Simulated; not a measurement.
# Bands by layer and vacuum level of the (111) face of fcc Pd (6-atom slab)

How far below the vacuum do the levels of the (111) face of fcc Pd (6-atom slab) lie, and where along the normal do they sit? Spin–orbit coupling is left out of the bands unless a step names it.

Program: an electronic-structure code. Level of theory: DFT, PBEsol, plane-wave PAW, scalar-relativistic; PAW set soft_1. Results are calculated unless marked as measured.

### Step 1. Set-up

The cell holds 6 atoms: 6 Pd. Cell: a = 2.753 Å, b = 2.753 Å, c = 24.238 Å, α = 90.0°, β = 90.0°, γ = 60.0°. It derives from Pd. How the cell was made: stoichiometric; both faces alike. Regions: L1, 1 atom (1 Pd); L2, 1 atom (1 Pd); L3, 1 atom (1 Pd); mid, 1 atom (1 Pd); rest, 2 atoms (2 Pd). Vacuum lies along c.

### Step 2. Relaxing the atoms

Levels and vacuum steps follow bond lengths, so the atoms are relaxed first. 2 atoms are held to stand for the bulk.

input.yaml

```yaml
crystal:
  lattice:
    - [2.7527666992, 0.0, 0.0]
    - [1.3763833496, 2.3839658922, 0.0]
    - [0.0, 0.0, 24.2381229898]
  atoms:
    - { symbol: Pd, position: [0.0, 0.0, 0.731827419] }
    - { symbol: Pd, position: [0.333333333, 0.333333333, 0.639096451] }
    - { symbol: Pd, position: [0.666666667, 0.666666667, 0.546365484] }
    - { symbol: Pd, position: [0.0, 0.0, 0.453634516] }
    - { symbol: Pd, position: [0.333333333, 0.333333333, 0.360903549] }
    - { symbol: Pd, position: [0.666666667, 0.666666667, 0.268172581] }
kpoints:
  mp_grid: { grid: [12, 12, 1] }
scf:
  occupations: { method: fermi_dirac, width: 0.05 }
  n_extra_bands: 8
hamiltonian:
  xc: pbesol
  pseudopotentials: { kind: paw, paw: { folder: soft_1 }, xc_functional: pbe }
output:
  forces: true
  write_potential: true
  volumetric_format: []
relax:
  f_tol: 0.03
  max_steps: 45
  constraints: [{ sites: [2, 3] }]
```

Started as:

```console
$ dft run input.yaml --threads 4 --pin off --max-ram 22528MiB --backend cpu --events-out ev --progress --plain --runs-dir out
```

Numbers of over 12 decimals in the logs are rounded to 6 here.

The log of the run:

```text
scf.n_extra_bands = 8 over 54 filled bands (N_el = 108.0): the run solves 62 bands
Engine: dft, aarch64-unknown-linux-gnu
Pseudopotentials: kind: paw
Pseudopotential: Pd, paw, valence charge 18, recommended cutoff 420 eV (normal), soft_1/Pd.paw
Functional definition: PBEsol
  exchange = pbesol_x
  correlation = pbesol_c
Crystal: 6 atoms, lattice volume = 159.063 Å³
Basis set: ecut = 420 eV, 3135 PW (Γ), exchange–correlation on 40×40×360 points (8 copies of the dense FFT grid, shifted against one another)
Bands: 62, of which v1, the nominal top of the filled ones, is band 54 counted from 1 (53 counted from 0)
Symmetry: 12 space group operations
Space group: P-3m1 (ITA 164), of the structure as read, at distance tolerance 5.4e-5 Å
k-points: 19 of 144
Non-local potential: Pd, projectors of the file, l = 0: 2, l = 1: 2, l = 2: 2, l = 3: 1
PAW form: soft (Blöchl's): semilocal exchange-correlation on the pseudo side does not see the compensation charge
PAW frozen core: Pd, regenerated for the run's functional, and the local potential with it (the file was generated under x = pbe(κ = 0.804, μ = 0.219515), c = pbe(β = 0.066725))
PAW one-centre angular grid: Pd, 590 points (default); XC on 64 Gauss nodes
Initial density: superposition of atomic densities (neutral atoms: chi_scale 0, normalization atom)
Initial wavefunctions: pseudopotential atomic-orbital guess
Functional: x = pbesol(κ = 0.804, μ = 0.123457), c = pbesol(β = 0.046)
SCF iter   1: F=—  HF=-41445.901703 eV  |F-HF|=—  |Δ(HF+E_count)|=         —  Δρ=1.30e-1  dr2=3.58e1  ethr=3.10e-3  ⟨swp⟩=6.6  Hψ=4370  notcnv=0
preconditioner: auto → LDOS  [metal: Δε(μ)=0.019 eV  Ē_g=5.696 eV  σ=0.050 eV  W_gap=0.09  n_scr=18 (ndim 8)  ℏωp=22.8 eV  f_vac=0.417  D(μ)=11.25/eV (n_scr^D=140)  β→1.0]
SCF iter   2: F=—  HF=-41452.350464 eV  |F-HF|=—  |Δ(HF+E_count)|=    6.45e0  Δρ=1.86e-1  dr2=4.90e1  ethr=3.10e-3  ⟨swp⟩=3.8  Hψ=3283  notcnv=0  defer=18
SCF iter   3: F=—  HF=-41439.513705 eV  |F-HF|=—  |Δ(HF+E_count)|=    1.28e1  Δρ=4.45e-2  dr2=3.24e0  ethr=3.10e-3  ⟨swp⟩=3.0  Hψ=2890  notcnv=0  defer=28
SCF iter   4: F=—  HF=-41438.939755 eV  |F-HF|=—  |Δ(HF+E_count)|=   5.74e-1  Δρ=7.90e-3  dr2=1.12e0  ethr=3.00e-3  ⟨swp⟩=2.1  Hψ=1907  notcnv=0  defer=27
SCF iter   5: F=—  HF=-41438.856769 eV  |F-HF|=—  |Δ(HF+E_count)|=   8.30e-2  Δρ=3.31e-3  dr2=6.49e-2  ethr=1.04e-3  ⟨swp⟩=2.4  Hψ=1617  notcnv=0  defer=21
SCF iter   6: F=—  HF=-41438.852846 eV  |F-HF|=—  |Δ(HF+E_count)|=   3.92e-3  Δρ=1.32e-3  dr2=5.56e-3  ethr=6.01e-5  ⟨swp⟩=2.3  Hψ=1891  notcnv=0  defer=21
SCF iter   7: F=—  HF=-41438.852510 eV  |F-HF|=—  |Δ(HF+E_count)|=   3.36e-4  Δρ=6.33e-4  dr2=1.31e-3  ethr=5.15e-6  ⟨swp⟩=2.3  Hψ=1687  notcnv=0  defer=21
SCF iter   8: F=—  HF=-41438.852494 eV  |F-HF|=—  |Δ(HF+E_count)|=   1.61e-5  Δρ=2.76e-4  dr2=3.85e-4  ethr=1.21e-6  ⟨swp⟩=2.4  Hψ=1728  notcnv=0  defer=21
SCF iter   9: F=—  HF=-41438.852488 eV  |F-HF|=—  |Δ(HF+E_count)|=   5.15e-6  Δρ=1.51e-4  dr2=1.11e-4  ethr=3.56e-7  ⟨swp⟩=1.5  Hψ=1281  notcnv=0  defer=21
SCF iter  10: F=-41438.852472 eV  HF=-41438.852483 eV  |F-HF|=1.10e-5  |Δ(HF+E_count)|=   4.94e-6  Δρ=6.44e-5  dr2=1.36e-5  ethr=2.08e-8  ⟨swp⟩=11.7  Hψ=10846  notcnv=0
SCF 1 converged in 10 iterations: F = -41438.852472 eV  dr2 = 1.36e-5
  greatest PAW one-centre occupation: 0.999 electrons in one spin orbital (limit 2), on the Pd atom at site 5 (counted from 0), in its partial waves of l = 0
relax step   1: F+E_penalty+E_count = -41438.85247242 eV  Δ(F+E_penalty+E_count) = +0.000e0 eV  max|allowed force component| = 9.161e-2 eV/Å  Δτ_max = 0.0000 Å  (10 SCF iters, dr2 threshold 2.25e-5 eV, accepted)
Initial density: handed on by an earlier stage of this run
Initial wavefunctions: those handed on with the density
iter 1 solved again at ethr=9.77e-5 eV; its pass at ethr=3.10e-3 eV (dr2=1.05e-1 eV) is discarded
SCF iter   1: F=—  HF=-41438.881028 eV  |F-HF|=—  |Δ(HF+E_count)|=         —  Δρ=7.63e-3  dr2=1.00e-1  ethr=9.77e-5  ⟨swp⟩=2.0  Hψ=4351  notcnv=0  defer=20
preconditioner: auto → LDOS  [metal: Δε(μ)=0.017 eV  Ē_g=6.196 eV  σ=0.050 eV  W_gap=0.08  n_scr=18 (ndim 8)  ℏωp=22.8 eV  f_vac=0.414  D(μ)=15.05/eV (n_scr^D=180)  β→1.0]
SCF iter   2: F=—  HF=-41438.879168 eV  |F-HF|=—  |Δ(HF+E_count)|=   1.86e-3  Δρ=5.58e-3  dr2=1.17e-1  ethr=9.27e-5  ⟨swp⟩=2.5  Hψ=2075  notcnv=0  defer=20
SCF iter   3: F=—  HF=-41438.858127 eV  |F-HF|=—  |Δ(HF+E_count)|=   2.10e-2  Δρ=1.33e-3  dr2=9.14e-3  ethr=9.27e-5  ⟨swp⟩=2.1  Hψ=1850  notcnv=0  defer=20
SCF iter   4: F=—  HF=-41438.857965 eV  |F-HF|=—  |Δ(HF+E_count)|=   1.63e-4  Δρ=6.74e-4  dr2=2.62e-3  ethr=8.46e-6  ⟨swp⟩=2.4  Hψ=1793  notcnv=0  defer=20
SCF iter   5: F=—  HF=-41438.857614 eV  |F-HF|=—  |Δ(HF+E_count)|=   3.50e-4  Δρ=2.19e-4  dr2=1.86e-4  ethr=2.42e-6  ⟨swp⟩=2.0  Hψ=1768  notcnv=0  defer=20
SCF iter   6: F=—  HF=-41438.857594 eV  |F-HF|=—  |Δ(HF+E_count)|=   2.01e-5  Δρ=8.70e-5  dr2=3.28e-5  ethr=1.73e-7  ⟨swp⟩=2.4  Hψ=1801  notcnv=0  defer=20
SCF iter   7: F=—  HF=-41438.857609 eV  |F-HF|=—  |Δ(HF+E_count)|=   1.42e-5  Δρ=3.98e-5  dr2=8.09e-6  ethr=3.04e-8  ⟨swp⟩=1.2  Hψ=1224  notcnv=0  defer=20
SCF iter   8: F=—  HF=-41438.857609 eV  |F-HF|=—  |Δ(HF+E_count)|=   1.20e-8  Δρ=2.24e-5  dr2=1.95e-6  ethr=7.49e-9  ⟨swp⟩=1.2  Hψ=1162  notcnv=0  defer=20
SCF iter   9: F=—  HF=-41438.857609 eV  |F-HF|=—  |Δ(HF+E_count)|=   2.82e-8  Δρ=7.60e-6  dr2=4.40e-7  ethr=1.81e-9  ⟨swp⟩=1.2  Hψ=1199  notcnv=0  defer=20
SCF iter  10: F=-41438.857609 eV  HF=-41438.857609 eV  |F-HF|=3.88e-8  |Δ(HF+E_count)|=   1.14e-8  Δρ=3.96e-6  dr2=4.84e-8  ethr=9.26e-11  ⟨swp⟩=10.6  Hψ=8667  notcnv=0
SCF 2 converged in 10 iterations: F = -41438.857609 eV  dr2 = 4.84e-8
  greatest PAW one-centre occupation: 0.999 electrons in one spin orbital (limit 2), on the Pd atom at site 4 (counted from 0), in its partial waves of l = 0
relax step   2: F+E_penalty+E_count = -41438.85760852 eV  Δ(F+E_penalty+E_count) = -5.136e-3 eV  max|allowed force component| = 3.778e-2 eV/Å  Δτ_max = 0.0639 Å  (10 SCF iters, accepted)
SCF iter   1: F=—  HF=-41438.860772 eV  |F-HF|=—  |Δ(HF+E_count)|=         —  Δρ=2.10e-3  dr2=6.10e-3  ethr=7.79e-5  ⟨swp⟩=3.8  Hψ=2444  notcnv=0  defer=20
preconditioner: auto → LDOS  [metal: Δε(μ)=0.017 eV  Ē_g=6.186 eV  σ=0.050 eV  W_gap=0.08  n_scr=18 (ndim 8)  ℏωp=22.8 eV  f_vac=0.414  D(μ)=15.07/eV (n_scr^D=180)  β→1.0]
SCF iter   2: F=—  HF=-41438.860455 eV  |F-HF|=—  |Δ(HF+E_count)|=   3.17e-4  Δρ=1.54e-3  dr2=9.10e-3  ethr=5.64e-6  ⟨swp⟩=2.9  Hψ=2595  notcnv=0  defer=20
SCF iter   3: F=—  HF=-41438.858822 eV  |F-HF|=—  |Δ(HF+E_count)|=   1.63e-3  Δρ=3.99e-4  dr2=4.39e-4  ethr=5.64e-6  ⟨swp⟩=2.0  Hψ=1812  notcnv=0  defer=20
SCF iter   4: F=—  HF=-41438.858797 eV  |F-HF|=—  |Δ(HF+E_count)|=   2.50e-5  Δρ=2.05e-4  dr2=1.98e-4  ethr=4.07e-7  ⟨swp⟩=3.4  Hψ=2610  notcnv=0  defer=20
SCF iter   5: F=—  HF=-41438.858763 eV  |F-HF|=—  |Δ(HF+E_count)|=   3.41e-5  Δρ=4.86e-5  dr2=2.57e-5  ethr=1.84e-7  ⟨swp⟩=2.1  Hψ=1722  notcnv=0  defer=20
SCF iter   6: F=—  HF=-41438.858768 eV  |F-HF|=—  |Δ(HF+E_count)|=   5.38e-6  Δρ=2.47e-5  dr2=4.16e-6  ethr=2.38e-8  ⟨swp⟩=2.2  Hψ=1709  notcnv=0  defer=20
SCF iter   7: F=—  HF=-41438.858768 eV  |F-HF|=—  |Δ(HF+E_count)|=   2.74e-8  Δρ=1.45e-5  dr2=9.96e-7  ethr=3.85e-9  ⟨swp⟩=1.6  Hψ=1393  notcnv=0  defer=20
SCF iter   8: F=—  HF=-41438.858768 eV  |F-HF|=—  |Δ(HF+E_count)|=   3.84e-9  Δρ=7.81e-6  dr2=2.53e-7  ethr=9.22e-10  ⟨swp⟩=1.4  Hψ=1197  notcnv=0  defer=20
SCF iter   9: F=-41438.858768 eV  HF=-41438.858768 eV  |F-HF|=3.59e-8  |Δ(HF+E_count)|=   8.40e-9  Δρ=2.31e-6  dr2=4.37e-8  ethr=9.26e-11  ⟨swp⟩=10.0  Hψ=8119  notcnv=0
SCF 3 converged in 9 iterations: F = -41438.858768 eV  dr2 = 4.37e-8
relax step   3: F+E_penalty+E_count = -41438.85876816 eV  Δ(F+E_penalty+E_count) = -1.160e-3 eV  max|allowed force component| = 1.954e-3 eV/Å  Δτ_max = 0.0188 Å  (9 SCF iters, accepted)
NSCF: frozen V_eff on 19 k-points
the band table was solved once a step of the walk had ended and its energy, with any forces and stress, was formed, with the checks that follow a solve (5890 applications of the Hamiltonian). They found nothing against the state; the energy, forces and stress were not computed again (output.eigenvalues in the input reference)
WARN: The output density's exchange-correlation potential varies sharply where the density is thin. Do not read a vacuum level from v_tot or v_xc, or from such a field of the output density. On a cell that repeats whose density bears no net charge and no dipole along the vacuum's axis use v_es (v_loc + v_h of the components); under efield.dipole_correction with no amplitude use v_es + v_field, which holds any externa [...]
SCF converged after 9 iterations
Free energy (F): -41438.858768 eV
Harris-Foulkes:  -41438.858768 eV  (|F-HF|=3.59e-8)
Internal energy: -41438.735582 eV  (E = F + TS)
E sigma→0 (E₀):  -41438.797175 eV
Entropy (-TS):   -0.123187 eV (-20.531 meV/atom)
Fermi energy:    8.475087 eV
--- Per-component energies (eV) ---
  E_band       = -2029.450326
  E_kinetic    = 2688.311559
  E_local      = -144702.881301  (includes V_loc(G=0)·N_el)
  E_nonlocal   = 2236.103712
  E_hartree    = 70677.221573
  E_xc         = -824.308953
  E_vxc        = -1046.024743  (∫ρ·V_xc dr)
  E_paw        = -22470.920035  (= ΣΔE_a)
  E_vpaw       = -2559.373129  (= ΣTr[D̂ρ^β])
  E_aug_tail   = 0.001360  (compensation charges beyond the density's cutoff)
  E_ewald      = 50955.921353
  E_core_change = 1.815151  (= ΣΔE_core)
  E_smearing   = -0.123187  (= −TS)
  E_closure    = -0.000000  (closes the sum)
  Σ components = -41438.858768   (vs F -41438.858768, Δ=0.00e0)
--- Forces (eV/Å), atoms counted from 1 ---
  atom   1  Pd     0.00000000     0.00000000     0.00009224
  atom   2  Pd     0.00000000    -0.00000000     0.00195373
  atom   3  Pd     0.00000000     0.00000000    -0.14638013
  atom   4  Pd     0.00000000     0.00000000     0.14638013
  atom   5  Pd     0.00000000     0.00000000    -0.00195373
  atom   6  Pd     0.00000000     0.00000000    -0.00009224
  max |Σ_I F_I| component: 3.79e-18 eV/Å
--- Band table (eV; the first three rows and the last of 19) ---
  k-point 0: bands = [... 50 lower, 7.4790, 7.4790, 7.6639, 7.8438, 7.8438, 8.2518, 8.2518, 8.4380, ... 4 higher]
  k-point 1: bands = [... 50 lower, 7.2874, 7.5008, 7.5812, 7.7897, 7.8487, 8.0054, 8.2578, 8.4500, ... 4 higher]
  k-point 2: bands = [... 50 lower, 7.2244, 7.2657, 7.5438, 7.6481, 7.8547, 8.2699, 8.4800, 8.5034, ... 4 higher]
  k-point 18: bands = [... 50 lower, 8.1473, 8.2710, 8.2710, 8.3253, 14.5341, 14.5684, 14.5684, 15.0065, ... 4 higher]
--- Relaxed structure (3 steps of the walk, 3 accepted, 0 SCFs on fresh bases) ---
  F+E_penalty+E_count = -41438.85876816 eV   max|allowed force component| = 1.954e-3 eV/Å
  atoms:
    - { symbol: Pd, position: [0, 0, 0.729963] }
    - { symbol: Pd, position: [0.333333, 0.333333, 0.637777] }
    - { symbol: Pd, position: [0.666667, 0.666667, 0.546365] }
    - { symbol: Pd, position: [0.0, 0.0, 0.453635] }
    - { symbol: Pd, position: [0.333333, 0.333333, 0.362223] }
    - { symbol: Pd, position: [0.666667, 0.666667, 0.270037] }
```

Run time: 10 s. Hardware: 4 threads of Arm Neoverse V1, shared host; peak memory 0.57 GiB.

The steps of the relaxation:

```csv
step,energy less that of the first step (eV),largest force component (eV/Å)
1,0.0000,0.0916
2,-0.0051,0.0378
3,-0.0063,0.0020
```

The run keeps the 12 symmetry operations that it works with, so distortions that break them were not tested.

The atoms that moved most (Å):

```
atom     dx     dy      dz  length
 Pd1  0.000  0.000  -0.045   0.045
 Pd6  0.000  0.000   0.045   0.045
 Pd2  0.000  0.000  -0.032   0.032
 Pd5  0.000  0.000   0.032   0.032
```

Final coordinates:

```xyz
6
Lattice="2.7528 0.0000 0.0000 1.3764 2.3840 0.0000 0.0000 0.0000 24.2381" Properties=species:S:1:pos:R:3
Pd    0.0000    0.0000   17.6929
Pd    1.3764    0.7947   15.4585
Pd    2.7528    1.5893   13.2429
Pd    0.0000    0.0000   10.9952
Pd    1.3764    0.7947    8.7796
Pd    2.7528    1.5893    6.5452
```

Numbers from this step:

| Item | Value |
| --- | --- |
| free energy | -41438.8588 eV |
| energy at zero smearing | -41438.7972 eV |
| smearing term TS | 0.1232 eV |
| Fermi energy | 8.475 eV |
| symmetry operations | 12 |
| work function, upper face | 5.337 eV |
| work function, lower face | 5.337 eV |

The relaxation ends 1.0 meV an atom lower, with a largest force component of 0.0020 eV/Å on the free atoms.

### Step 3. Bands by layer

This is the main run. States are solved along the surface zone's path and weighed by where they lie along the normal, since photoemission sees the top layers.

input.yaml

```yaml
crystal:
  lattice:
    - [2.7527666992, 0.0, 0.0]
    - [1.3763833496, 2.3839658922, 0.0]
    - [0.0, 0.0, 24.2381229898]
  atoms:
    - { symbol: Pd, position: [0.0, 0.0, 0.7299631978] }
    - { symbol: Pd, position: [0.3333333333, 0.3333333333, 0.6377767809] }
    - { symbol: Pd, position: [0.6666666667, 0.6666666667, 0.546365484] }
    - { symbol: Pd, position: [0.0, 0.0, 0.453634516] }
    - { symbol: Pd, position: [0.3333333333, 0.3333333333, 0.3622232191] }
    - { symbol: Pd, position: [0.6666666667, 0.6666666667, 0.2700368022] }
kpoints:
  mp_grid: { grid: [18, 18, 1] }
scf:
  occupations: { method: fermi_dirac, width: 0.05 }
  n_extra_bands: 8
hamiltonian:
  xc: pbesol
  pseudopotentials: { kind: paw, paw: { folder: soft_1 }, xc_functional: pbe }
output:
  forces: true
  write_potential: true
  volumetric_format: []
  dos:
    projected: true
    de: 0.05
    e_range: [-30, 12]
    method: { smearing: { sigma: 0.15, scheme: gaussian } }
  eigenstates:
    kpoints:
      - [-0.33333333, 0.33333333, 0.0]
      - [-0.36666667, 0.31666667, 0.0]
      - [-0.4, 0.3, 0.0]
      - [-0.43333333, 0.28333333, 0.0]
      - [-0.46666667, 0.26666667, 0.0]
      - [0.5, 0.25, 0.0]
      # [... 40 more points ...]
      - [-0.36666667, 0.26666667, 0.0]
      - [-0.35, 0.3, 0.0]
    e_range: [-8.0, 4.0]
    unfold:
      supercell_matrix: [[1, 0, 0], [0, 1, 0], [0, 0, 1]]
      layers:
        axis: 3
        edges: [0.105007, 0.407929, 0.408029, 0.591971, 0.592071, 0.894992]
```

The log of the run:

```text
[...]
Crystal: 6 atoms, lattice volume = 159.063 Å³
Basis set: ecut = 420 eV, 3135 PW (Γ), exchange–correlation on 40×40×360 points (8 copies of the dense FFT grid, shifted against one another)
Bands: 62, of which v1, the nominal top of the filled ones, is band 54 counted from 1 (53 counted from 0)
Symmetry: 12 space group operations
[...]
k-points: 37 of 324
[...]
SCF iter   1: F=—  HF=-41445.834519 eV  |F-HF|=—  |Δ(HF+E_count)|=         —  Δρ=1.30e-1  dr2=3.56e1  ethr=3.10e-3  ⟨swp⟩=6.9  Hψ=8523  notcnv=0
[...]
SCF iter  13: F=-41438.860293 eV  HF=-41438.860293 eV  |F-HF|=7.11e-8  |Δ(HF+E_count)|=   9.66e-9  Δρ=3.29e-6  dr2=8.91e-8  ethr=9.26e-11  ⟨swp⟩=18.1  Hψ=19210  notcnv=0
SCF 1 converged in 13 iterations: F = -41438.860293 eV  dr2 = 8.91e-8
[...]
NSCF: frozen V_eff on 48 k-points
[...]
SCF converged after 13 iterations
Free energy (F): -41438.860293 eV
[...]
Internal energy: -41438.738136 eV  (E = F + TS)
E sigma→0 (E₀):  -41438.799214 eV
Entropy (-TS):   -0.122157 eV (-20.359 meV/atom)
Fermi energy:    8.464811 eV
[...]
--- Forces (eV/Å), atoms counted from 1 ---
  atom   1  Pd    -0.00000000     0.00000000     0.00805188
  atom   2  Pd     0.00000000     0.00000000     0.00252876
  atom   3  Pd     0.00000000    -0.00000000    -0.14428568
  atom   4  Pd     0.00000000     0.00000000     0.14428568
  atom   5  Pd     0.00000000     0.00000000    -0.00252876
  atom   6  Pd    -0.00000000     0.00000000    -0.00805188
  max |Σ_I F_I| component: 3.82e-17 eV/Å
--- Band table (eV; the first three rows and the last of 37) ---
  k-point 0: bands = [... 50 lower, 7.4658, 7.4658, 7.6570, 7.8328, 7.8328, 8.2394, 8.2394, 8.4256, ... 4 higher]
  k-point 1: bands = [... 50 lower, 7.2734, 7.4753, 7.5814, 7.8352, 7.9615, 8.0397, 8.2422, 8.4310, ... 4 higher]
  k-point 2: bands = [... 50 lower, 7.2582, 7.4470, 7.5009, 7.6266, 7.8396, 8.1146, 8.2492, 8.4462, ... 4 higher]
  k-point 36: bands = [... 50 lower, 8.1333, 8.2593, 8.2593, 8.3117, 14.5177, 14.5518, 14.5518, 14.9897, ... 4 higher]
```

Elapsed: 15 s, on 4 threads; peak memory 0.72 GiB.

Numbers from this step:

| Item | Value |
| --- | --- |
| free energy | -41438.8603 eV |
| energy at zero smearing | -41438.7992 eV |
| smearing term TS | 0.1222 eV |
| Fermi energy | 8.465 eV |
| zero of energy | Fermi level |
| share of occupied states in no projected shell | 0.0648 of the occupied states in the window |
| DOS at the Fermi level | 14.48 states/eV/cell |
| work function, upper face | 5.366 eV |
| work function, lower face | 5.366 eV |

A(k,E), total over k along the path and E. Zero: Fermi level.

Values in eV⁻¹, 12 rows by 16 columns, each cell a mean:
```
 0.0  1.2  0.7  0.5  1.0  0.4  0.1  0.1  0.9  0.6  0.8  0.4  2.3  1.7  0.4  0.0
 0.1  0.8  1.2  0.7  0.7  1.1  0.2  0.7  0.9  0.8  0.4  1.2  1.3  0.9  0.1  0.1
 0.1  0.2  1.7  0.9  0.9  1.0  1.6  1.3  0.9  0.6  1.0  1.5  1.2  0.4  0.2  0.1
 1.3  2.7  3.0  2.1  1.6  1.9  2.2  2.0  1.9  2.0  2.4  5.1  6.2  4.1  2.2  1.3
 5.2  3.8  4.3  6.7  5.3  5.7  6.7  6.2  4.7  5.0  8.5  7.3  5.3  6.7  6.1  5.5
 5.0  5.2  4.9  5.7  7.4  6.1  5.3  5.7  6.8  8.3  5.7  3.7  3.6  3.6  4.9  5.1
 6.7  6.0  6.2  6.4  8.3 11.5 12.7 12.2 10.4  7.7  6.1  4.8  3.9  4.6  5.3  6.5
 6.6  6.8  6.6  6.5  5.8  4.1  2.9  3.4  4.8  4.6  3.1  2.8  3.0  3.2  5.0  6.4
 5.5  5.7  6.0  5.2  3.7  1.8  0.6  1.1  2.9  4.5  5.3  4.6  4.3  5.1  6.0  5.6
 0.3  0.4  0.4  1.3  1.8  2.6  3.5  3.1  2.1  2.1  2.5  3.6  4.1  3.1  1.0  0.3
 0.1  0.1  0.1  0.1  0.8  1.5  1.3  1.4  1.4  0.4  0.2  0.2  0.2  0.2  0.1  0.1
 0.1  0.1  0.1  0.1  0.1  0.5  1.0  0.8  0.2  0.1  0.1  0.1  0.1  0.1  0.1  0.1
```
Columns: k along the path (Å⁻¹) from 0 to 3.60; rows upwards: E (eV) from -7.7 to 3.7.

(Part 1 of 3 ends here.)

[Logs are printed without paths, hosts, clocks, repeated set-up lines and the standing remarks that a program may print on its own settings, such as how far it seeks lower states.]

[Hosts, paths, dates, database ids (printed as entryN), source tags and the programs' standing remarks are cut or masked in the printed files.]

[Maps of the electrostatic potential energy from the program leave out the sawtooth potential of an applied field or a dipole correction, so their vacuum need not be flat; work functions include it.]
